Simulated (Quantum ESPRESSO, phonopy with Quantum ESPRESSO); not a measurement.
# RbH (Fm-3m): linear response and finite displacements, part 3 of 4

Do displaced supercells give the phonons of RbH (Fm-3m) that linear response gives?

Quantum ESPRESSO 7.5; DFT LDA, scalar-relativistic, plane waves, PseudoDojo norm-conserving pseudopotentials.

So far, highest frequency (cm⁻¹): step 7 (interpolated phonon bands) 760. The relaxed cell has a = 5.786 Å (conventional setting).

The database entry behind the starting cell differs from later determinations by our own check (0.1 to 0.3 % short, probably kX units), so it need not match the best structure at ambient conditions.

### 8. Sums over the zone

Sums over the zone need many more wavevectors than were solved, so the interpolation is sampled on a dense mesh.

matdyn.in

```
&INPUT
  asr    = 'simple'
  flfrc  = 'x.fc'
  dos    = .true.
  fldos  = 'x.dos'
  nk1    = 13
  nk2    = 13
  nk3    = 13
  deltaE = 1.0
/
```

On the command line:

```bash
$ matdyn.x -in matdyn.in > matdyn.out
```

Numbers of over 12 decimals in the logs are rounded to 6 here.

The program printed:

```text
[banner, memory and clock lines left out]
Program MATDYN v.7.5

 mass for atomic type   1 not given; uses mass from file x.fc
 mass for atomic type   2 not given; uses mass from file x.fc
```

The job ended after 7.3 s (1 thread of Arm Neoverse N1, shared host).

Numbers from this step:

```yaml
share_of_modes_beyond_3i_cm_minus1_on_the_dense_interpolated_mesh: 0
zero_point_energy_per_atom: 61.28 meV
heat_capacity_at_300_k: 18.99 J/(mol atoms K)
vibrational_entropy_at_300_k: 30.62 J/(mol atoms K)
```

The phonon density of states has structure finer than the step of the table below, so its rows give means over 20 cm⁻¹, whole bins alone (the curve runs from 0 to 760 cm⁻¹). Peaks (cm⁻¹: height): total 55.0: 0.101, 85.0: 0.0888, 540.0: 0.0637; H 540.0: 0.0636, 750.0: 0.00999; Rb 55.0: 0.101, 85.0: 0.0887.

Tetrahedra. Table of phonon density of states by wavenumber; means over each step; values in 1/cm⁻¹/cell:

| wavenumber (cm⁻¹) | total | H | Rb |
| --- | --- | --- | --- |
| 20 | 0.00288 | 2.5e-5 | 0.00286 |
| 40 | 0.0219 | 1.2e-4 | 0.0218 |
| 60 | 0.0733 | 1.7e-4 | 0.0731 |
| 80 | 0.0444 | 6.2e-5 | 0.0443 |
| 100 | 0.00709 | 3.8e-6 | 0.00708 |
| 120 | 0 | 0 | 0 |
| 140 | 0 | 0 | 0 |
| 160 | 0 | 0 | 0 |
| 180 | 0 | 0 | 0 |
| 200 | 0 | 0 | 0 |
| 220 | 0 | 0 | 0 |
| 240 | 0 | 0 | 0 |
| 260 | 0 | 0 | 0 |
| 280 | 0 | 0 | 0 |
| 300 | 0 | 0 | 0 |
| 320 | 0 | 0 | 0 |
| 340 | 0 | 0 | 0 |
| 360 | 0 | 0 | 0 |
| 380 | 0 | 0 | 0 |
| 400 | 0 | 0 | 0 |
| 420 | 0 | 0 | 0 |
| 440 | 0 | 0 | 0 |
| 460 | 0 | 0 | 0 |
| 480 | 2.7e-4 | 2.7e-4 | 2.5e-6 |
| 500 | 0.00350 | 0.00347 | 2.8e-5 |
| 520 | 0.0108 | 0.0107 | 5.1e-5 |
| 540 | 0.0482 | 0.0481 | 1.4e-4 |
| 560 | 0.0214 | 0.0214 | 4.9e-5 |
| 580 | 0.0148 | 0.0148 | 2.9e-5 |
| 600 | 0.00245 | 0.00245 | 1.2e-6 |
| 620 | 0.00608 | 0.00608 | 0 |
| 640 | 0.00522 | 0.00521 | 0 |
| 660 | 0.00544 | 0.00544 | 0 |
| 680 | 0.00577 | 0.00577 | 1.2e-6 |
| 700 | 0.00638 | 0.00637 | 1.0e-5 |
| 720 | 0.00710 | 0.00708 | 1.4e-5 |
| 740 | 0.00853 | 0.00850 | 2.8e-5 |

Harmonic thermodynamic functions per atom, summed over the density of states scaled to three modes an atom; melting is ignored. Thermodynamic functions:

| T (K) | F_vib (meV/atom) | S (J/mol-atom/K) | C_V (J/mol-atom/K) |
| --- | --- | --- | --- |
| 0 | 61.28 | 0 | 0 |
| 50 | 60 | 6.926 | 9.369 |
| 100 | 54.34 | 14.35 | 11.79 |
| 200 | 34.35 | 23.61 | 15.59 |
| 300 | 6.12 | 30.62 | 18.99 |
| 400 | -28.7 | 36.4 | 21.04 |
| 500 | -69 | 41.23 | 22.25 |
| 600 | -113.9 | 45.36 | 22.99 |
| 700 | -162.8 | 48.94 | 23.47 |
| 800 | -215.2 | 52.1 | 23.79 |
| 900 | -270.7 | 54.91 | 24.02 |
| 1000 | -328.9 | 57.45 | 24.19 |

At 300 K the heat capacity has reached 76 % of the Dulong-Petit value.

### 9. Zone-centre analysis

A rigid shift of the crystal must cost nothing, but grids and finite bases break this; the acoustic sum rule is imposed before the matrix is diagonalised again. With Born charges the intensities follow, and the static dielectric tensor.

dynmat.in

```
&INPUT
  fildyn = 'x.dyn1'
  asr    = 'simple'
  lperm  = .true.
/
```

On the command line:

```bash
$ dynmat.x -in dynmat.in > dynmat.out
```

The program printed:

```text
[banner, memory and clock lines left out]
Program DYNMAT v.7.5

     Reading Dynamical Matrix from file x.dyn1
     ...Force constants read
     ...epsilon and Z* read
     A direction for q was not specified:TO-LO splitting will be absent

     Polarizability (A^3 units)
     multiply by 0.581778 for Clausius-Mossotti correction
         8.310478   -0.000000    0.000000
        -0.000000    8.310478   -0.000000
         0.000000    0.000000    8.310478

     IR activities are in (D/A)^2/amu units

# mode   [cm-1]    [THz]      IR
    1     -0.00   -0.0000    0.0000
    2      0.00    0.0000    0.0000
    3      0.00    0.0000    0.0000
    4    482.44   14.4632   24.7361
    5    482.44   14.4632   24.7361
    6    482.44   14.4632   24.7361

Electronic dielectric permittivity tensor (relative, adimensional)
         3.156602   -0.000000    0.000000
        -0.000000    3.156602   -0.000000
         0.000000    0.000000    3.156602

 ... with zone-center polar mode contributions
         7.837522    0.000000   -0.000000
         0.000000    7.837522   -0.000000
        -0.000000   -0.000000    7.837522
```

It took 0.52 s on 1 thread.

Read from the output:

```yaml
mean_static_dielectric_constant: 7.838
```

Zone-centre frequencies as printed; negative means imaginary. Modes:

| mode | frequency (cm⁻¹) |
| --- | --- |
| 1 | 0 |
| 2 | 0 |
| 3 | 0 |
| 4 | 482.4 |
| 5 | 482.4 |
| 6 | 482.4 |

Degenerate modes summed, no LO-TO term. Infrared lines, with heights relative to the strongest:

| position (cm⁻¹) | lines merged | label | IR intensity, relative |
| --- | --- | --- | --- |
| 482 | 3 | T1u | 100 |

Static dielectric tensor (ions relaxed, fixed cell):

```
7.84 0.00 0.00
0.00 7.84 0.00
0.00 0.00 7.84
```

The rule moves no optical mode by more than 0.1 cm⁻¹.

### 10. Sum rules set otherwise: a sum rule for molecules or wires on a crystal

This rule also removes rotations, which suits wires and not a crystal; it is tried to see the harm.

dynmat.in

```
&INPUT
  fildyn = 'x.dyn1'
  asr    = 'one-dim'
  lperm  = .true.
/
```

On the command line:

```bash
$ dynmat.x -in dynmat.in > dynmat.out
```

The program printed:

```text
[banner, memory and clock lines left out]
Program DYNMAT v.7.5

     Reading Dynamical Matrix from file x.dyn1
     ...Force constants read
     ...epsilon and Z* read
asr rotation axis in 1D system=    3
     Acoustic Sum Rule: || Z*(ASR) - Z*(orig)|| =    1.461609E+00
     Acoustic Sum Rule: ||dyn(ASR) - dyn(orig)||=    3.510086E-02
     A direction for q was not specified:TO-LO splitting will be absent

     Polarizability (A^3 units)
     multiply by 0.581778 for Clausius-Mossotti correction
         8.310478   -0.000000    0.000000
        -0.000000    8.310478   -0.000000
         0.000000    0.000000    8.310478

     IR activities are in (D/A)^2/amu units

# mode   [cm-1]    [THz]      IR
    1     -0.00   -0.0000    0.0000
    2     -0.00   -0.0000    0.0000
    3      0.00    0.0000    0.0000
    4      0.00    0.0000    0.0000
    5    482.45   14.4634   24.7361
    6    482.45   14.4634   24.7361

Electronic dielectric permittivity tensor (relative, adimensional)
         3.156602   -0.000000    0.000000
        -0.000000    3.156602   -0.000000
         0.000000    0.000000    3.156602

 ... with zone-center polar mode contributions
         5.497009   -2.340407    0.000000
        -2.340407    5.497009    0.000000
         0.000000    0.000000    7.837416
```

The job ended after 0.52 s (1 thread).

The run ended normally, but on settings that are not sound.

The fault: a sum rule for molecules or wires on a crystal; 1 optical mode is projected out to zero frequency, as if it were a rotation, and the static dielectric tensor is spoilt.

For a crystal the rule has to be 'simple' or 'crystal'.

Zone-centre frequencies as printed; negative means imaginary. Modes:

| mode | frequency (cm⁻¹) |
| --- | --- |
| 1 | 0 |
| 2 | 0 |
| 3 | 0 |
| 4 | 0 |
| 5 | 482.4 |
| 6 | 482.4 |

### 11. Sum rules set otherwise (asr crystal)

The rule can be imposed in more than one way; the choices should agree where the raw error is small.

dynmat.in

```
&INPUT
  fildyn = 'x.dyn1'
  asr    = 'crystal'
  lperm  = .true.
/
```

On the command line:

```bash
$ dynmat.x -in dynmat.in > dynmat.out
```

The program printed:

```text
[banners, grids, parts of the stress and lines that vanish by symmetry left out]
[banner, memory and clock lines left out]
Program DYNMAT v.7.5

     Reading Dynamical Matrix from file x.dyn1
     ...Force constants read
     ...epsilon and Z* read
     Acoustic Sum Rule: || Z*(ASR) - Z*(orig)|| =    2.072131E-03
     Acoustic Sum Rule: ||dyn(ASR) - dyn(orig)||=    5.350944E-06
     A direction for q was not specified:TO-LO splitting will be absent

     Polarizability (A^3 units)
     multiply by 0.581778 for Clausius-Mossotti correction
         8.310478   -0.000000    0.000000
        -0.000000    8.310478   -0.000000
[...]
IR activities are in (D/A)^2/amu units

# mode   [cm-1]    [THz]      IR
    1      0.00    0.0000    0.0000
    2      0.00    0.0000    0.0000
    3      0.00    0.0000    0.0000
    4    482.45   14.4634   24.7361
    5    482.45   14.4634   24.7361
    6    482.45   14.4634   24.7361

Electronic dielectric permittivity tensor (relative, adimensional)
[...]
... with zone-center polar mode contributions
[...]
0.000000    7.837416    0.000000
         0.000000    0.000000    7.837416
```

Run time: 0.51 s. Hardware: 1 thread.

Numbers from this step:

```
mean static dielectric constant : 7.837
```

Zone-centre frequencies as printed; negative means imaginary. Modes:

| mode | frequency (cm⁻¹) |
| --- | --- |
| 1 | 0 |
| 2 | 0 |
| 3 | 0 |
| 4 | 482.4 |
| 5 | 482.4 |
| 6 | 482.4 |

Against the first rule no mode moves by more than 0.1 cm⁻¹.

### 12. The LO-TO splitting (1 0 0)

A longitudinal polar mode sets up a macroscopic field that stiffens it; the term hangs on the direction from which q goes to zero.

dynmat.in

```
&INPUT
  fildyn = 'x.dyn1'
  asr    = 'simple'
  q(1)   = 1.0
  q(2)   = 0.0
  q(3)   = 0.0
/
```

On the command line:

```bash
$ dynmat.x -in dynmat.in > dynmat.out
```

The program printed:

```text
[banner, memory and clock lines left out]
Program DYNMAT v.7.5

     Reading Dynamical Matrix from file x.dyn1
     ...Force constants read
     ...epsilon and Z* read

     Polarizability (A^3 units)
     multiply by 0.581778 for Clausius-Mossotti correction
         8.310478   -0.000000    0.000000
        -0.000000    8.310478   -0.000000
         0.000000    0.000000    8.310478

     IR activities are in (D/A)^2/amu units

# mode   [cm-1]    [THz]      IR
    1     -0.00   -0.0000    0.0000
    2     -0.00   -0.0000    0.0000
    3     -0.00   -0.0000    0.0000
    4    482.44   14.4632   24.7361
    5    482.44   14.4632   24.7361
    6    760.19   22.7900   24.7361
```

Run time: 0.52 s. Hardware: 1 thread.

This step gave:

```yaml
highest_mode_moved_by_the_lo_to_term: 760.2 cm⁻¹
```

Zone-centre frequencies as printed; negative means imaginary. Modes:

| mode | frequency (cm⁻¹) |
| --- | --- |
| 1 | 0 |
| 2 | 0 |
| 3 | 0 |
| 4 | 482.4 |
| 5 | 482.4 |
| 6 | 760.2 |

The field moves one mode, from 482 to 760 cm⁻¹; the others stay.

### 13. The dispersion under another sum rule (asr crystal)

The sum rule corrects the force constants themselves, so it can shift branches at any wavevector, low ones most.

matdyn.in

```
&INPUT
  asr              = 'crystal'
  flfrc            = 'x.fc'
  flfrq            = 'x.freq'
  flvec            = 'x.modes'
  q_in_band_form   = .true.
  q_in_cryst_coord = .true.
/
8
  0.0000000   0.0000000   0.0000000   8  ! GAMMA
  0.0000000   0.5000000   0.5000000   8  ! X
  0.0000000   0.6250000   0.3750000   1  ! U
 -0.3750000   0.3750000   0.0000000   8  ! K
  0.0000000   0.0000000   0.0000000   8  ! GAMMA
  0.0000000   0.5000000   0.0000000   8  ! L
 -0.2500000   0.5000000   0.2500000   8  ! W
  0.0000000   0.5000000   0.5000000   1  ! X
```

On the command line:

```bash
$ matdyn.x -in matdyn.in > matdyn.out
```

The program printed:

```text
[banner, memory and clock lines left out]
Program MATDYN v.7.5

 mass for atomic type   1 not given; uses mass from file x.fc
 mass for atomic type   2 not given; uses mass from file x.fc
 Norm of the difference between old and new effective charges:    4.792e-17

 Norm of the difference between old and new force-constants:   1.89184e-06
```

It took 0.56 s on 1 thread.

At the labelled points the branches move by no more than 0.2 cm⁻¹.

### 14. Displaced cells

Forces on all atoms of a supercell with one atom moved give a row of the force constants; symmetry keeps the number of cells small.

phonopy's generate_displacements, with the cell and distance of the script printed below, gave the displaced supercells; each was written as a pw.x input.

disp-001.in

```
&CONTROL
  calculation = 'scf'
  prefix      = 'x'
  outdir      = './tmp'
  pseudo_dir  = './pseudo'
  tprnfor     = .true.
/
&SYSTEM
  ibrav       = 0
  nat         = 16
  ntyp        = 2
  ecutwfc     = 74.0
  occupations = 'fixed'
  nbnd        = 42
/
&ELECTRONS
  conv_thr         = 1.0d-10
  mixing_beta      = 0.7
  electron_maxstep = 100
/
ATOMIC_SPECIES
 Rb     85.4678  Rb.upf
 H       1.0080  H.upf
CELL_PARAMETERS angstrom
    -5.785958187    0.000000000    5.785958187
     0.000000000    5.785958187    5.785958187
    -5.785958187    5.785958187    0.000000000
ATOMIC_POSITIONS crystal
 Rb     0.003666325   0.000000000   0.000000000
 Rb     0.500000000   0.000000000   0.000000000
 Rb     0.000000000   0.500000000   0.000000000
 Rb     0.500000000   0.500000000   0.000000000
 Rb     0.000000000   0.000000000   0.500000000
 Rb     0.500000000   0.000000000   0.500000000
 Rb     0.000000000   0.500000000   0.500000000
 Rb     0.500000000   0.500000000   0.500000000
 H      0.250000000   0.250000000   0.250000000
 H      0.750000000   0.250000000   0.250000000
 H      0.250000000   0.750000000   0.250000000
 H      0.750000000   0.750000000   0.250000000
 H      0.250000000   0.250000000   0.750000000
 H      0.750000000   0.250000000   0.750000000
 H      0.250000000   0.750000000   0.750000000
 H      0.750000000   0.750000000   0.750000000
K_POINTS automatic
 3 3 3 0 0 0
```

On the command line:

```bash
$ OMP_NUM_THREADS=1 pw.x -in disp-001.in > disp-001.out
```

The program printed:

```text
[banners, grids, parts of the stress and lines that vanish by symmetry left out]
[banner, memory and clock lines left out]
Program PWSCF v.7.5

[...]
kinetic-energy cutoff     =      74.0000  Ry
     charge density cutoff     =     296.0000  Ry
     scf convergence threshold =      1.0E-10
[...]
Exchange-correlation= SLA  PW   NOGX NOGC
                           (   1   4   0   0   0   0   0)
[...]
4 Sym. Ops. (no inversion) found
[...]
number of k points=     8
[...]
c_bands:  2 eigenvalues not converged
     c_bands:  2 eigenvalues not converged
     c_bands:  2 eigenvalues not converged
[...]
End of self-consistent calculation
[...]
highest occupied, lowest unoccupied level (ev):     2.9569    5.3826
!    total energy              =    -443.15381536 Ry
[...]
convergence has been achieved in  11 iterations
[...]
atom    1 type  1   force =     0.00133159   -0.00000000   -0.00133159
     atom    2 type  1   force =    -0.00044541    0.00000000    0.00044541
     atom    3 type  1   force =     0.00008078    0.00025314    0.00019168
     atom    4 type  1   force =    -0.00019168   -0.00025314   -0.00008078
     atom    5 type  1   force =    -0.00019168    0.00025314   -0.00008078
     atom    6 type  1   force =     0.00008078   -0.00025314    0.00019168
     atom    7 type  1   force =     0.00006081   -0.00000000   -0.00006081
     atom    8 type  1   force =    -0.00002137   -0.00000000    0.00002137
     atom    9 type  2   force =     0.00004325   -0.00000236   -0.00004325
     atom   10 type  2   force =    -0.00006244   -0.00000335    0.00006244
     atom   11 type  2   force =    -0.00028767   -0.00000000    0.00006182
     atom   12 type  2   force =    -0.00006267   -0.00000000    0.00025327
     atom   13 type  2   force =    -0.00006182    0.00000000    0.00028767
     atom   14 type  2   force =    -0.00025327   -0.00000000    0.00006267
     atom   15 type  2   force =    -0.00006244    0.00000335    0.00006244
     atom   16 type  2   force =     0.00004325    0.00000236   -0.00004325
     Total force =     0.002171     Total SCF correction =     0.000001

     XML data file, charge density, pseudopotentials, collected wavefunctions
```

Wall time 10 min (1 thread).

### 15. Displaced cells

disp-002.in, as its differences from disp-001.in of step 14:

```diff
@@ -28,3 +28,3 @@
 ATOMIC_POSITIONS crystal
- Rb     0.003666325   0.000000000   0.000000000
+ Rb     0.000000000   0.000000000   0.000000000
  Rb     0.500000000   0.000000000   0.000000000
@@ -36,3 +36,3 @@
  Rb     0.500000000   0.500000000   0.500000000
- H      0.250000000   0.250000000   0.250000000
+ H      0.253666325   0.250000000   0.250000000
  H      0.750000000   0.250000000   0.250000000
```

On the command line:

```bash
$ OMP_NUM_THREADS=1 pw.x -in disp-002.in > disp-002.out
```

The program printed:

```text
[banners, grids, parts of the stress and lines that vanish by symmetry left out]
[banner, memory and clock lines left out]
Program PWSCF v.7.5

[...]
kinetic-energy cutoff     =      74.0000  Ry
     charge density cutoff     =     296.0000  Ry
     scf convergence threshold =      1.0E-10
[...]
Exchange-correlation= SLA  PW   NOGX NOGC
                           (   1   4   0   0   0   0   0)
[...]
4 Sym. Ops. (no inversion) found ( 2 have fractional translation)
[...]
number of k points=     8
[...]
c_bands:  2 eigenvalues not converged
     c_bands:  2 eigenvalues not converged
     c_bands:  2 eigenvalues not converged
[...]
c_bands:  1 eigenvalues not converged
[...]
End of self-consistent calculation
[...]
highest occupied, lowest unoccupied level (ev):     2.9569    5.3825
[...]
atom    3 type  1   force =    -0.00025355   -0.00000000    0.00006285
     atom    4 type  1   force =    -0.00006112   -0.00000000    0.00028775
     atom    5 type  1   force =    -0.00006285    0.00000000    0.00025355
     atom    6 type  1   force =    -0.00028775   -0.00000000    0.00006112
     atom    7 type  1   force =    -0.00006235   -0.00000065    0.00006235
     atom    8 type  1   force =     0.00004306   -0.00000195   -0.00004306
     atom    9 type  2   force =     0.00105096    0.00000000   -0.00105096
     atom   10 type  2   force =    -0.00018983   -0.00000000    0.00018983
     atom   11 type  2   force =     0.00001949    0.00013581    0.00005399
     atom   12 type  2   force =    -0.00005399   -0.00013581   -0.00001949
     atom   13 type  2   force =    -0.00005399    0.00013581   -0.00001949
     atom   14 type  2   force =     0.00001949   -0.00013581    0.00005399
     atom   15 type  2   force =     0.00008183    0.00000000   -0.00008183
     atom   16 type  2   force =    -0.00017010    0.00000000    0.00017010
     Total force =     0.001665     Total SCF correction =     0.000002

     XML data file, charge density, pseudopotentials, collected wavefunctions


[key lines of the parts left out:]
!    total energy              =    -443.15382665 Ry
convergence has been achieved in  11 iterations
```

Run time: 10 min. Hardware: 1 thread.

(Continued in part 4 of 4.)

[Host names and launcher messages were left out of these logs when they were recorded.]

[Logs are printed without paths, hosts, clocks, repeated set-up lines and the standing remarks that a program may print on its own settings, such as how far it seeks lower states.]

[Hosts, paths, dates, database ids (printed as entryN), source tags and the programs' standing remarks are cut or masked in the printed files.]
